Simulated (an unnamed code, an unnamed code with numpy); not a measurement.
# Band extrema and thermoelectric coefficients of RbH, part 2 of 2

Aim: where do the bands of RbH have their extrema, how heavy are electrons and holes, and what Seebeck coefficient follows?

unnamed code; DFT LDA, scalar-relativistic, plane waves, norm-conserving pseudopotentials.

So far, gap on the ground-state mesh (eV): step 2 (a first look on a coarse mesh) 2.54; step 3 (relaxing the structure) 2.43; step 5 (tight relaxation) 2.43; step 6 (band mesh and path) 2.43. The relaxed cell has a = 5.788 Å (conventional setting).

The database entry behind the starting cell differs from later determinations by our own check (0.1 to 0.3 % short, probably kX units), so it need not match the best structure at ambient conditions.

### 7. Effective masses

Central differences along 13 directions give the curvature at each extremum. Two step lengths are used, which the caption names.

Input file input.yaml:

```yaml
crystal:
  lattice:
    - [0.0, 2.8938071362, 2.8938071362]
    - [2.8938071362, 0.0, 2.8938071362]
    - [2.8938071362, 2.8938071362, 0.0]
  atoms:
    - { symbol: Rb, position: [0.0, 0.0, 0.0] }
    - { symbol: H, position: [0.5, 0.5, 0.5] }
kpoints:
  mp_grid: { grid: [8, 8, 8] }
hamiltonian:
  xc: lda
  pseudopotentials: { kind: nc }
scf:
  occupations: { method: gaussian, width: 0.01 }
  n_extra_bands: 8
output:
  eigenvalues: true
  eigenstates:
    kpoints:
      - [0.0, 0.0, -0.5]
      - [0.0, 0.00368451, -0.49631549]
      - [0.00368451, 0.0, -0.49631549]
      - [0.00368451, 0.00368451, -0.5]
      - [0.002605342, 0.002605342, -0.494789316]
      - [-0.002605342, 0.002605342, -0.5]
      - [0.002605342, 0.005210684, -0.497394658]
      - [-0.002605342, 0.0, -0.497394658]
      [... 98 more points cut here ...]
checkpoint:
  read: start.run
  write: ck
  compress: false
  write_wavefunctions: false
  write_every: 100000
```

Run with:

```sh
$ dft run input.yaml --threads 4 --pin off --max-ram 9216MiB --backend cpu --events-out ev --progress --plain --runs-dir out
```

Output:

```text
[...]
Crystal: 2 atoms, lattice volume = 48.466 Å³
Basis set: ecut = 1006.821291 eV, 3527 PW (Γ)
Bands: 13, of which v1, the nominal top of the filled ones, is band 5 counted from 1 (4 counted from 0)
Symmetry: 48 space group operations
[...]
k-points: 29 of 512
[...]
SCF iter   2: F=-753.676541 eV  HF=-753.676541 eV  |F-HF|=1.57e-11  |Δ(HF+E_count)|=   1.85e-8  Δρ=2.98e-7  dr2=2.61e-11  ethr=1.00e-12  ⟨swp⟩=5.5  Hψ=1446  notcnv=0
SCF 1 converged in 2 iterations: F = -753.676541 eV  dr2 = 2.61e-11
[...]
SCF converged after 2 iterations
Free energy (F): -753.676541 eV
[...]
Internal energy: -753.676541 eV  (E = F + TS)
E sigma→0 (E₀):  -753.676541 eV
Fermi energy:    4.163038 eV
[...]
--- Band table (eV; the first three rows and the last of 29) ---
  k-point 0: bands = [... 1 lower, -6.9950, -6.9950, -6.9950, 0.6351, 9.5990, 9.5990, 9.5990, 10.0625, ... 4 higher]
  k-point 1: bands = [... 1 lower, -7.1193, -7.0072, -7.0072, 0.9131, 8.8234, 9.7144, 9.7144, 9.8708, ... 4 higher]
  k-point 2: bands = [... 1 lower, -7.3982, -7.0363, -7.0363, 1.6216, 7.3122, 9.5769, 9.5769, 9.9837, ... 4 higher]
  k-point 28: bands = [... 1 lower, -7.4442, -7.4442, -7.2717, 2.3252, 7.6392, 7.6392, 9.0647, 13.2753, ... 4 higher]
```

Run time: 5.4 s. Hardware: 4 threads of Intel Xeon at 2.50GHz (Skylake/Cascade Lake), shared host; peak memory 0.39 GiB.

Numbers from this step:

- gap: 2.427 eV
- least direct gap at the extrema: 2.427 eV

Principal masses from central differences at 0.008 and 0.03 1/Å; none where several bands meet, where no mass tensor could be fitted or where the gap at the point is too small for a parabola. Band extrema:

```csv
band,point,k1,k2,k3,valleys in the zone,degeneracy,E - E_VBM (eV),direct gap there (eV),m1 (m_e),m2 (m_e),m3 (m_e),DOS mass of one valley (m_e),conductivity mass (m_e),non-parabolicity (1/eV)
conduction,L,0,0,-0.5,4,1,2.427,2.427,0.286,0.573,0.573,0.454,0.429,-
valence,L,0,0,-0.5,4,1,0,2.427,0.353,1.36,1.36,0.867,0.697,-
```

Cartesian directions of the cell. Directional masses, by row:

```csv
band,point,branch from the edge,offset from the edge (eV),m along 100 (m_e),m along 010 (m_e),m along 001 (m_e),m along 110 (m_e),m along 101 (m_e),m along 011 (m_e),m along 111 (m_e)
conduction,L,1,0,0.429,0.429,0.429,0.343,0.573,0.573,0.516
valence,L,1,0,0.699,0.699,0.699,0.468,1.36,1.36,1.03
```

The band alignment (eV, zero at the valence-band maximum):

```csv
,energy (eV)
conduction L,2.43
valence L,0.00
```

The refined gap is 2.427 eV, within a few meV of the value on the ground-state mesh.

### 8. Boltzmann transport at constant relaxation time

Boltzmann transport with one relaxation time: doping only moves the chemical potential, and τ drops out of the Seebeck and Hall coefficients.

This step: DFT LDA, scalar-relativistic, plane waves, norm-conserving pseudopotentials (unnamed code with numpy post-processing).

This step gave:

```yaml
hole_density_of_states_mass_at_300_k: 2.29 m_e, all valleys
electron_density_of_states_mass_at_300_k: 1.2 m_e, all valleys; rough where light
gap_used: 2.427 eV
```

Rigid bands, constant relaxation time; rows that the mesh does not resolve are left out; x, y and z agree. Transport, by row, the first 40 of 48 rows:

```csv
T (K),"doping (cm^-3, + holes)",mu - E_VBM (eV),S x (uV/K),sigma/tau x (1/(Ω m s)),kappa_e/tau x (W/(m K s)),S² sigma/tau x (W/(m K² s)),"R_H, B along z (cm³/C)",Lorenz number (1e-8 V²/K²),conductivity mass (m_e),minority/majority carriers,mean S with tau ~ 1/DOS (uV/K)
300,-1.00e21,2.721,-36.3,5.57e19,3.99e14,7.35e10,-0.00593,2.39,0.506,1.70e-47,-20.1
300,-3.00e20,2.56,-73.7,1.83e19,1.23e14,9.96e10,-0.0197,2.23,0.461,2.80e-44,-46.7
300,-1.00e20,2.483,-135.9,6.32e18,3.82e13,1.17e11,-0.0592,2.02,0.446,1.70e-42,-102.8
300,-3.00e19,2.433,-226.3,1.90e18,1.07e13,9.75e10,-0.197,1.88,0.444,3.90e-41,-187.3
300,-1.00e19,2.399,-317,6.34e17,3.49e12,6.37e10,-0.592,1.83,0.445,4.30e-40,-275.5
300,-3.00e18,2.366,-419.4,1.90e17,1.04e12,3.34e10,-1.97,1.82,0.445,5.20e-39,-376.8
300,-1.00e18,2.337,-513.6,6.33e16,3.44e11,1.67e10,-5.92,1.81,0.445,4.80e-38,-470.8
300,-1.00e17,2.277,-711.9,6.33e15,3.43e10,3.21e9,-59.2,1.81,0.445,4.80e-36,-668.9
300,1.00e17,0.1749,797.3,3.64e15,1.99e10,2.31e9,47.8,1.83,0.774,4.80e-36,744.8
300,1.00e18,0.1153,599,3.64e16,1.99e11,1.31e10,4.78,1.83,0.775,4.80e-38,546.6
300,3.00e18,0.0867,504.5,1.09e17,5.98e11,2.78e10,1.59,1.83,0.775,5.30e-39,452.2
300,1.00e19,0.0549,401.4,3.63e17,2.00e12,5.85e10,0.478,1.83,0.776,4.70e-40,349.5
300,3.00e19,0.0245,308.7,1.08e18,6.03e12,1.03e11,0.159,1.85,0.779,4.80e-41,257.7
300,1.00e20,-0.0133,211.6,3.56e18,2.04e13,1.60e11,0.0477,1.91,0.79,3.30e-42,163
300,3.00e20,-0.0595,133.3,1.03e19,6.29e13,1.83e11,0.0159,2.04,0.821,1.90e-43,89.4
300,1.00e21,-0.1415,70.9,3.09e19,2.07e14,1.55e11,0.0047,2.24,0.912,2.30e-45,34.1
600,-1.00e21,2.713,-70.8,5.52e19,7.48e14,2.76e11,-0.00594,2.26,0.51,4.40e-24,-41.4
600,-3.00e20,2.544,-133.4,1.78e19,2.19e14,3.17e11,-0.0198,2.05,0.474,3.90e-22,-94.3
600,-1.00e20,2.45,-212.5,6.11e18,7.00e13,2.76e11,-0.0593,1.91,0.461,7.10e-21,-169.5
600,-3.00e19,2.375,-310.6,1.85e18,2.05e13,1.78e11,-0.198,1.85,0.458,1.00e-19,-265.6
600,-1.00e19,2.314,-403.6,6.17e17,6.76e12,1.01e11,-0.593,1.83,0.457,9.90e-19,-357.9
600,-3.00e18,2.25,-506.8,1.85e17,2.02e12,4.76e10,-1.98,1.82,0.456,1.10e-17,-460.8
600,-1.00e18,2.193,-601.3,6.18e16,6.73e11,2.23e10,-5.93,1.82,0.456,1.00e-16,-555.3
600,-1.00e17,2.074,-799.6,6.18e15,6.73e10,3.95e9,-59.3,1.82,0.456,1.00e-14,-753.6
600,1.00e17,0.4087,893.8,3.24e15,3.52e10,2.59e9,47.9,1.81,0.869,1.00e-14,832.7
600,1.00e18,0.2896,695.4,3.24e16,3.52e11,1.57e10,4.79,1.81,0.869,1.00e-16,634.4
600,3.00e18,0.2327,600.8,9.72e16,1.06e12,3.51e10,1.6,1.81,0.87,1.10e-17,539.8
600,1.00e19,0.17,497.3,3.24e17,3.52e12,8.01e10,0.479,1.81,0.871,1.00e-18,436.4
600,3.00e19,0.112,403.4,9.68e17,1.06e13,1.58e11,0.16,1.82,0.873,1.10e-19,342.6
600,1.00e20,0.0456,302.2,3.20e18,3.53e13,2.92e11,0.0478,1.84,0.882,9.20e-21,241.8
600,3.00e20,-0.0226,214.6,9.33e18,1.06e14,4.30e11,0.0159,1.89,0.906,8.20e-22,155.1
600,1.00e21,-0.12,131.7,2.86e19,3.47e14,4.96e11,0.00468,2.03,0.986,3.70e-23,73.3
900,-1.00e21,2.699,-101.7,5.44e19,1.04e15,5.62e11,-0.00595,2.13,0.518,4.30e-16,-63.6
900,-3.00e20,2.515,-178,1.73e19,3.07e14,5.49e11,-0.0198,1.97,0.488,1.50e-14,-132.5
900,-1.00e20,2.4,-263.1,5.90e18,9.99e13,4.09e11,-0.0594,1.88,0.477,2.00e-13,-215.1
900,-3.00e19,2.296,-363.4,1.78e18,2.96e13,2.36e11,-0.198,1.84,0.474,2.60e-12,-314.3
900,-1.00e19,2.208,-457.1,5.96e17,9.83e12,1.25e11,-0.594,1.83,0.473,2.40e-11,-407.7
900,-3.00e18,2.113,-560.5,1.79e17,2.95e12,5.62e10,-1.98,1.83,0.473,2.70e-10,-510.9
900,-1.00e18,2.028,-655.1,5.96e16,9.81e11,2.56e10,-5.94,1.83,0.472,2.50e-9,-605.5
900,-1.00e17,1.849,-853.5,5.96e15,9.81e10,4.34e9,-59.4,1.83,0.472,2.50e-7,-803.8
```

Mean of the diagonal. Table of Seebeck coefficient by p-type doping:

```csv
p-type doping (cm^-3),300 K (μV/K),600 K (μV/K),900 K (μV/K)
1.0e17,797,894,954
1.0e18,599,695,756
3.0e18,504,601,661
1.0e19,401,497,557
3.0e19,309,403,463
1.0e20,212,302,361
3.0e20,133,215,270
1.0e21,70.9,132,179
```

The density of states by energy, zero at the valence-band maximum; read off at these points:

```csv
energy (eV),density of states (states/eV/cell)
-1.50,0.288
-1.40,0.306
-1.30,0.39
-1.20,0.507
-1.10,0.617
-1.00,1.52
-0.90,1.55
-0.80,1.68
-0.70,2.00
-0.62,2.75
-0.60,2.66
-0.50,2.55
-0.40,2.47
-0.30,1.14
-0.20,0.692
-0.10,0.415
0.00,0.044
0.10,0
0.20,0
0.30,0
0.40,0
0.50,0
0.60,0
0.70,0
0.80,0
0.90,0
1.00,0
1.10,0
1.20,0
1.30,0
1.40,0
1.50,0
1.60,0
1.70,0
1.80,0
1.90,0
2.00,0
2.10,0
2.20,0
2.30,0
2.40,0
2.50,0.122
2.60,0.181
2.70,0.255
2.80,0.323
2.90,0.339
3.00,0.444
3.10,0.474
3.20,0.523
3.30,0.645
3.40,0.668
3.50,0.869
3.60,0.981
3.70,1.32
3.80,1.15
3.90,1.13
```

Settings: bands on 14×14×14 points, 692 star functions (5 a point), sums on 90×90×90; no shift of the gap.

The thermal density-of-states mass of electrons, 1.2 mₑ, agrees with 1.1 mₑ from the curvature and the valley count.

### 9. What came out

```
gap                                                      : 2.427 eV, direct
valence-band maximum                                     : L
conduction-band minimum                                  : L
electron masses (mₑ)                                     : 0.286, 0.573, 0.573
electron valleys                                         : 4
hole masses (mₑ)                                         : 0.353, 1.36, 1.36
hole valleys                                             : 4
Seebeck coefficient at 300 K, n-type 1e19 cm⁻³ (x, y, z) : -317, -317, -317 µV/K
Seebeck coefficient at 300 K, p-type 1e19 cm⁻³ (x, y, z) : 401, 401, 401 µV/K
```

What this shows: RbH has a direct gap of 2.43 eV at this level, from L to L, with conductivity masses of 0.43 mₑ (from the curvature) for electrons and 0.70 mₑ for holes. The conduction valley is anisotropic: its heaviest mass is 2.0 times its lightest. At 1e20 cm⁻³ and 300 K the power factor over τ is larger for holes, by a factor of 1.4; equal relaxation times are assumed, which favours heavy bands. Between 1e17 and 1e18 cm⁻³ the Seebeck coefficient of holes falls by 198 µV/K, the (k/e) ln 10 = 198 µV/K a decade of a non-degenerate gas. Semilocal functionals usually give gaps that are too small, and light masses that are too light along with them. Spin–orbit coupling is left out, which can shift and split bands of the heavier elements.

[Launcher and loader lines and one remark on files are left out of these logs.]

[Logs are printed without paths, hosts, clocks, repeated set-up lines and the standing remarks that a program may print on its own settings, such as how far it seeks lower states.]

[Hosts, paths, dates, database ids (printed as entryN), source tags and the programs' standing remarks are cut or masked in the printed files.]
